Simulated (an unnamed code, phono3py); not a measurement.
# SnTe (Fm-3m): solver, mesh and scattering choices in phono3py

Aim: with force constants in hand, see how mesh, solver, isotopes and boundaries change the conductivity of SnTe.

Calculated with the unnamed code and phono3py 4.10.0; DFT LDA, scalar-relativistic, plane waves, PAW; PAW set soft_1, in the first sound run; inputs show where later runs differ.

The database entry behind the starting cell differs from later determinations by our own check (about 0.3 % short), so it need not match the best structure at ambient conditions.

**1. Set-up**

The structure is cubic, space group Fm-3m (No. 225). The conventional cell has a = 6.236 Å, b = 6.236 Å, c = 6.236 Å, α = 90.00°, β = 90.00°, γ = 90.00°. Nearest to Sn lie 6 Te at 3.12 Å. Nearest to Te lie 6 Sn at 3.12 Å. Farther neighbours and most contacts between anions are not listed.

Structure file:

```cif
data_structure
_symmetry_space_group_name_H-M 'Fm-3m'
_symmetry_Int_Tables_number 225
_cell_length_a 6.2357
_cell_length_b 6.2357
_cell_length_c 6.2357
_cell_angle_alpha 90.000
_cell_angle_beta 90.000
_cell_angle_gamma 90.000
_cell_volume 242.47
loop_
_atom_site_label
_atom_site_type_symbol
_atom_site_symmetry_multiplicity
_atom_site_Wyckoff_symbol
_atom_site_fract_x
_atom_site_fract_y
_atom_site_fract_z
_atom_site_occupancy
Sn1 Sn 4 a 0.00000 0.00000 0.00000 1
Te1 Te 4 b 0.50000 0.00000 0.00000 1
```

**2. Where the constants come from**

Input file input.yaml:

```yaml
crystal:
  lattice:
    - [0.0, 3.1178453546, 3.1178453546]
    - [3.1178453546, 0.0, 3.1178453546]
    - [3.1178453546, 3.1178453546, 0.0]
  atoms:
    - { symbol: Sn, position: [0.0, 0.0, 0.0] }
    - { symbol: Te, position: [0.5, 0.5, 0.5] }
kpoints:
  mp_grid: { grid: [12, 12, 12] }
hamiltonian:
  xc: lda
  pseudopotentials: { kind: paw, paw: { folder: soft_1 }, xc_functional: pbe }
scf:
  occupations: { method: gaussian, width: 0.01 }
  lower_state_search: "off"
output:
  eigenvalues: true
phonons:
  method: fd
  qmesh: [6, 6, 6]
  temperatures: { t_max: 1000, t_step: 50 }
  qpath:
    path:
      - [[0.0, 0.0, 0.0], [0.5, 0.0, 0.5], [0.5, 0.25, 0.75], [0.375, 0.375, 0.75], [0.0, 0.0, 0.0], [0.5, 0.5, 0.5], [0.625, 0.25, 0.625], [0.5, 0.25, 0.75], [0.5, 0.5, 0.5], [0.375, 0.375, 0.75]]
      - [[0.625, 0.25, 0.625], [0.5, 0.0, 0.5]]
    npoints: 10
  third_order: { supercell: [3, 3, 3], pair_cutoff: 4.559 }
  lattice_thermal_conductivity:
    qmesh: [17, 17, 17]
    temperatures: [50.0, 100.0, 150.0, 200.0, 300.0, 400.0, 500.0, 600.0, 800.0]
    isotope_mass_variance:
      - { species: Sn, variance: 0.0003341 }
      - { species: Te, variance: 0.0002839 }
  dielectric: false
```

On the command line:

```console
$ dft run input.yaml --threads 18 --pin off --max-ram 92160MiB --backend cuda --events-out ev --progress --plain --runs-dir out --max-vram 78GiB
```

Wall time 13 min (1 × NVIDIA GB200 with 18 threads of Arm Neoverse V2, shared host); peak memory 8.2 GiB; 2.3 h of CPU time.

This step gave:

```
highest frequency            : 143.2 cm⁻¹
κ at 300 K (relaxation time) : 5.496 W/m/K
κ at 300 K (full solution)   : 7.015 W/m/K
dipole term                  : none
third-order blocks           : 350
```

**3. Relaxation-time solution**

The base run: each mode relaxes on its own with natural isotopes, and rates are split into normal and umklapp parts.

This step: DFT LDA, scalar-relativistic, plane waves, PAW; PAW set soft_1; phono3py on the unnamed code's force constants (phono3py 4.10.0).

Input file phono3py.yaml:

```yaml
phono3py:
  version: "4.10.0"
  frequency_unit_conversion_factor: 15.633302
  symmetry_tolerance: 1.00000e-05

physical_unit:
  atomic_mass: "AMU"
  length: "angstrom"

space_group:
  type: "Fm-3m"
  number: 225
  Hall_symbol: "-F 4 2 3"

primitive_matrix:
- [  1.000000000000000,  0.000000000000000,  0.000000000000000 ]
- [  0.000000000000000,  1.000000000000000,  0.000000000000000 ]
- [  0.000000000000000,  0.000000000000000,  1.000000000000000 ]

supercell_matrix:
- [   3,   0,   0 ]
- [   0,   3,   0 ]
- [   0,   0,   3 ]

# [primitive_cell block left out]
unit_cell:
  lattice:
  - [     0.000000000000000,     3.117845354600000,     3.117845354600000 ] # a
  - [     3.117845354600000,     0.000000000000000,     3.117845354600000 ] # b
  - [     3.117845354600000,     3.117845354600000,     0.000000000000000 ] # c
  points:
  - symbol: Sn # 1
    coordinates: [  0.000000000000000,  0.000000000000000,  0.000000000000000 ]
    mass: 118.710000
    reduced_to: 1
  - symbol: Te # 2
    coordinates: [  0.500000000000000,  0.500000000000000,  0.500000000000000 ]
    mass: 127.600000
    reduced_to: 2

# [supercell block left out]
phonon_supercell_matrix:
- [   6,   0,   0 ]
- [   0,   6,   0 ]
- [   0,   0,   6 ]

# [phonon_primitive_cell block left out]
# [phonon_supercell block left out]
```

On the command line:

```console
$ phono3py phono3py.yaml --mesh 17 17 17 --br --isotope --nu --ts 50 100 150 200 300 400 500 600 800
```

The log of the run:

```text
Rust backend (phonors) using rayon (8 threads).
Running in phono3py.load mode.
Spglib version 2.8.0
----------------------------- General settings -----------------------------
Run mode: conductivity-RTA
HDF5 data compression filter: gzip
Crystal structure was read from "phono3py.yaml".
Supercell (dim): [3 3 3]
Phonon supercell (dim-fc2): [6 6 6]
Primitive matrix:
  [1. 0. 0.]
  [0. 1. 0.]
  [0. 0. 1.]
Spacegroup: Fm-3m (225)
Use -v option to watch primitive cell, unit cell, and supercell structures.
fc3 was read from "fc3.hdf5".
fc2 was read from "fc2.hdf5".
----------------------------- Force constants ------------------------------
Max drift of fc3: 0.00000300 (zyy) 0.00000300 (zyy) 0.00000300 (zyy)
Max drift of fc2: -0.00001500 (xx) -0.00001500 (xx)
--------------------------- Calculation settings ---------------------------
Non-analytical term correction (NAC): True
BZ integration: Tetrahedron-method
Temperature:  50.0  100.0  150.0  200.0  300.0 ... 800.0
Cutoff frequency: 0.01
Mesh sampling: [ 17 17 17 ]
Generating grid system ... [ 17 17 17 ]
fc3-r2q-transformation over three atoms: True
--------------------------- Phonon calculations ----------------------------
Running harmonic phonon calculations...
-------------------- Lattice thermal conductivity (RTA) --------------------
Running heat capacity calculations...
Running velocity calculations...
Running isotope scattering calculations with tetrahedron method...
======================= Grid point 0 (1/165) =======================
q-point: ( 0.00  0.00  0.00)
Boundary mean free path (millimeter): 1000.000
Mass variance parameters: 3.34e-04 2.84e-04
Number of triplets: 165
Frequency     group velocity (x, y, z)     |gv|
  -0.002   (   0.000    0.000    0.000)    0.000
  -0.002   (   0.000    0.000    0.000)    0.000
  -0.002   (   0.000    0.000    0.000)    0.000
   0.860   (   0.000    0.000    0.000)    0.000
   0.860   (   0.000    0.000    0.000)    0.000
   0.860   (   0.000    0.000    0.000)    0.000
======================= Grid point 1 (2/165) =======================
q-point: ( 0.06  0.00  0.00)
Boundary mean free path (millimeter): 1000.000
Mass variance parameters: 3.34e-04 2.84e-04
Number of triplets: 489
Frequency     group velocity (x, y, z)     |gv|
   0.391   ( -12.885   12.885   12.885)   22.317
   0.391   ( -12.885   12.885   12.885)   22.317
   0.535   ( -18.431   18.431   18.431)   31.924
   1.392   ( -28.763   28.763   28.763)   49.820
   1.392   ( -28.763   28.763   28.763)   49.820
   1.949   ( -51.609   51.609   51.609)   89.389
[162 grid points left out]
======================= Grid point 1322 (165/165) =======================
q-point: ( 0.71  0.47  0.24)
Boundary mean free path (millimeter): 1000.000
Mass variance parameters: 3.34e-04 2.84e-04
Number of triplets: 1305
Frequency     group velocity (x, y, z)     |gv|
   1.358   (   0.000    6.052    0.304)    6.059
   1.454   (  -0.000   -4.542   -8.687)    9.803
   2.583   (  -0.000    1.609    1.999)    2.567
   2.599   (   0.000    1.796   -0.257)    1.814
   2.813   (   0.000   10.318   -9.254)   13.860
   3.103   (   0.000   -5.627    1.292)    5.773
=================== End of collection of collisions ===================
----------- Thermal conductivity (W/m-k) with tetrahedron method -----------
#  T(K)        xx         yy         zz         yz         xz         xy
   50.0      27.979     27.979     27.979      0.000      0.000     -0.000
  100.0      15.127     15.127     15.127      0.000      0.000     -0.000
  150.0      10.429     10.429     10.429      0.000      0.000     -0.000
  200.0       7.956      7.956      7.956      0.000      0.000     -0.000
  300.0       5.394      5.394      5.394      0.000      0.000     -0.000
  400.0       4.079      4.079      4.079      0.000      0.000     -0.000
  500.0       3.279      3.279      3.279      0.000      0.000     -0.000
  600.0       2.741      2.741      2.741      0.000      0.000     -0.000
  800.0       2.064      2.064      2.064      0.000      0.000     -0.000

Thermal conductivity related properties were written into
"kappa-m171717.hdf5".
Summary of calculation was written in "phono3py.yaml".
```

The job ended after 22 s (8 threads of AMD EPYC 7R43, shared host; peak memory 0.13 GiB).

This step gave:

* κ at 300 K: 5.394 W/m/K
* κ xx, yy, zz at 300 K: 5.394, 5.394, 5.394 W/m/K
* normal share of three-phonon scattering at 300 K: 0.579

W/m/K. Kappa, by row:

```
T (K)     xx     yy     zz  yz  xz  xy
   50  27.98  27.98  27.98   0   0   0
  100  15.13  15.13  15.13   0   0   0
  150  10.43  10.43  10.43   0   0   0
  200  7.956  7.956  7.956   0   0   0
  300  5.394  5.394  5.394   0   0   0
  400  4.079  4.079  4.079   0   0   0
  500  3.279  3.279  3.279   0   0   0
  600  2.741  2.741  2.741   0   0   0
  800  2.064  2.064  2.064   0   0   0
```

Lattice thermal conductivity, xx against temperature:

```
temperature (K)  lattice thermal conductivity, xx (W/m/K)
             50                                      28.0
            100                                      15.1
            150                                      10.4
            200                                      7.96
            300                                      5.39
            400                                      4.08
            500                                      3.28
            600                                      2.74
            800                                      2.06
```

Table of mean scattering rate at 300 K by frequency:

```
frequency (THz)  normal (1/ps)  umklapp (1/ps)
           0.09              -               -
           0.27         0.0136         0.00165
           0.45         0.0528         0.00842
           0.63         0.0604          0.0137
           0.81          0.103          0.0185
           0.99         0.0644          0.0378
           1.18         0.0711          0.0762
           1.36          0.108          0.0846
           1.54          0.083          0.0941
           1.72          0.105          0.0911
           1.90          0.119          0.0833
           2.08          0.105          0.0702
           2.26          0.111          0.0521
           2.44          0.123          0.0523
           2.62          0.107          0.0756
           2.80          0.134           0.101
           2.98          0.149           0.103
           3.16          0.136           0.107
           3.35           0.22           0.197
           3.53          0.334           0.246
           3.71          0.452           0.271
           3.89           0.71           0.255
           4.07           1.09           0.283
           4.25           1.31           0.394
```

The base value at 300 K is 5.39 W/(m K).

The lattice thermal conductivity, xx is 5.39 W/m/K at 300 K, going as T^-1.0 above 200 K.

**4. Two programs, one set of constants**

This step: DFT LDA, scalar-relativistic, plane waves, PAW; PAW set soft_1 (unnamed code).

The unnamed code's figure includes its coherence part. Comparison, by row:

```
T (K)  unnamed RTA (W/m/K)  phono3py RTA (W/m/K)  difference (%)
   50               28.17                 27.98           -0.67
  100               15.24                 15.13           -0.72
  150               10.53                 10.43           -0.95
  200               8.056                 7.956           -1.24
  300               5.496                 5.394           -1.86
  400               4.188                 4.079            -2.6
  500               3.396                 3.279           -3.45
  600               2.866                 2.741           -4.36
  800               2.203                 2.064           -6.31
```

**5. Without isotopes, third order supercell 3×3×3, supercell 6×6×6**

Leaving out the isotope term shows how much the natural mass disorder scatters.

This step: DFT LDA, scalar-relativistic, plane waves, PAW; PAW set soft_1; phono3py on the unnamed code's force constants (phono3py 4.10.0).

phono3py.yaml is that of step 3.

On the command line:

```console
$ phono3py phono3py.yaml --mesh 17 17 17 --br --ts 50 100 150 200 300 400 500 600 800
```

The log of the run:

```text
Rust backend (phonors) using rayon (8 threads).
Running in phono3py.load mode.
Spglib version 2.8.0
----------------------------- General settings -----------------------------
Run mode: conductivity-RTA
HDF5 data compression filter: gzip
Crystal structure was read from "phono3py.yaml".
Supercell (dim): [3 3 3]
Phonon supercell (dim-fc2): [6 6 6]
Primitive matrix:
  [1. 0. 0.]
  [0. 1. 0.]
  [0. 0. 1.]
Spacegroup: Fm-3m (225)
Use -v option to watch primitive cell, unit cell, and supercell structures.
fc3 was read from "fc3.hdf5".
fc2 was read from "fc2.hdf5".
----------------------------- Force constants ------------------------------
Max drift of fc3: 0.00000300 (zyy) 0.00000300 (zyy) 0.00000300 (zyy)
Max drift of fc2: -0.00001500 (xx) -0.00001500 (xx)
--------------------------- Calculation settings ---------------------------
Non-analytical term correction (NAC): True
BZ integration: Tetrahedron-method
Temperature:  50.0  100.0  150.0  200.0  300.0 ... 800.0
Cutoff frequency: 0.01
Mesh sampling: [ 17 17 17 ]
Generating grid system ... [ 17 17 17 ]
fc3-r2q-transformation over three atoms: True
--------------------------- Phonon calculations ----------------------------
Running harmonic phonon calculations...
-------------------- Lattice thermal conductivity (RTA) --------------------
Running heat capacity calculations...
Running velocity calculations...
======================= Grid point 0 (1/165) =======================
q-point: ( 0.00  0.00  0.00)
Boundary mean free path (millimeter): 1000.000
Number of triplets: 165
Frequency     group velocity (x, y, z)     |gv|
  -0.002   (   0.000    0.000    0.000)    0.000
  -0.002   (   0.000    0.000    0.000)    0.000
  -0.002   (   0.000    0.000    0.000)    0.000
   0.860   (   0.000    0.000    0.000)    0.000
   0.860   (   0.000    0.000    0.000)    0.000
   0.860   (   0.000    0.000    0.000)    0.000
======================= Grid point 1 (2/165) =======================
q-point: ( 0.06  0.00  0.00)
Boundary mean free path (millimeter): 1000.000
Number of triplets: 489
Frequency     group velocity (x, y, z)     |gv|
   0.391   ( -12.885   12.885   12.885)   22.317
   0.391   ( -12.885   12.885   12.885)   22.317
   0.535   ( -18.431   18.431   18.431)   31.924
   1.392   ( -28.763   28.763   28.763)   49.820
   1.392   ( -28.763   28.763   28.763)   49.820
   1.949   ( -51.609   51.609   51.609)   89.389
[162 grid points left out]
======================= Grid point 1322 (165/165) =======================
q-point: ( 0.71  0.47  0.24)
Boundary mean free path (millimeter): 1000.000
Number of triplets: 1305
Frequency     group velocity (x, y, z)     |gv|
   1.358   (   0.000    6.052    0.304)    6.059
   1.454   (  -0.000   -4.542   -8.687)    9.803
   2.583   (  -0.000    1.609    1.999)    2.567
   2.599   (   0.000    1.796   -0.257)    1.814
   2.813   (   0.000   10.318   -9.254)   13.860
   3.103   (   0.000   -5.627    1.292)    5.773
=================== End of collection of collisions ===================
----------- Thermal conductivity (W/m-k) with tetrahedron method -----------
#  T(K)        xx         yy         zz         yz         xz         xy
   50.0      32.245     32.245     32.245      0.000      0.000     -0.000
  100.0      16.394     16.394     16.394      0.000      0.000     -0.000
  150.0      11.035     11.035     11.035      0.000      0.000     -0.000
  200.0       8.309      8.309      8.309      0.000      0.000     -0.000
  300.0       5.556      5.556      5.556      0.000      0.000     -0.000
  400.0       4.172      4.172      4.172      0.000      0.000     -0.000
  500.0       3.339      3.339      3.339      0.000      0.000     -0.000
  600.0       2.784      2.784      2.784      0.000      0.000     -0.000
  800.0       2.088      2.088      2.088      0.000      0.000     -0.000

Thermal conductivity related properties were written into
"kappa-m171717.hdf5".
Summary of calculation was written in "phono3py.yaml".
```

Elapsed: 19 s, on 8 threads; peak memory 0.13 GiB.

Numbers from this step:

| Quantity | Value |
| --- | --- |
| κ at 300 K | 5.556 W/m/K |
| κ xx, yy, zz at 300 K | 5.556, 5.556, 5.556 W/m/K |

W/m/K. Kappa, by row:

```
T (K)     xx     yy     zz  yz  xz  xy
   50  32.25  32.25  32.25   0   0   0
  100  16.39  16.39  16.39   0   0   0
  150  11.03  11.03  11.03   0   0   0
  200  8.309  8.309  8.309   0   0   0
  300  5.556  5.556  5.556   0   0   0
  400  4.172  4.172  4.172   0   0   0
  500  3.339  3.339  3.339   0   0   0
  600  2.784  2.784  2.784   0   0   0
  800  2.088  2.088  2.088   0   0   0
```

κ at 300 K goes from 5.39 in the base run to 5.56 W/(m K).

(Continued in part 2 of 5.)

[Logs are printed without paths, hosts, clocks, repeated set-up lines and the standing remarks that a program may print on its own settings, such as how far it seeks lower states.]

[Hosts, paths, dates, database ids (printed as entryN), source tags and the programs' standing remarks are cut or masked in the printed files.]

[A step with changed settings may run another functional than the one named; its input shows which.]

[Pressures of single members of a volume series are the stress at the run's cutoff; with an incomplete basis they can lie off −dE/dV of the same runs, and they are not shown converged.]
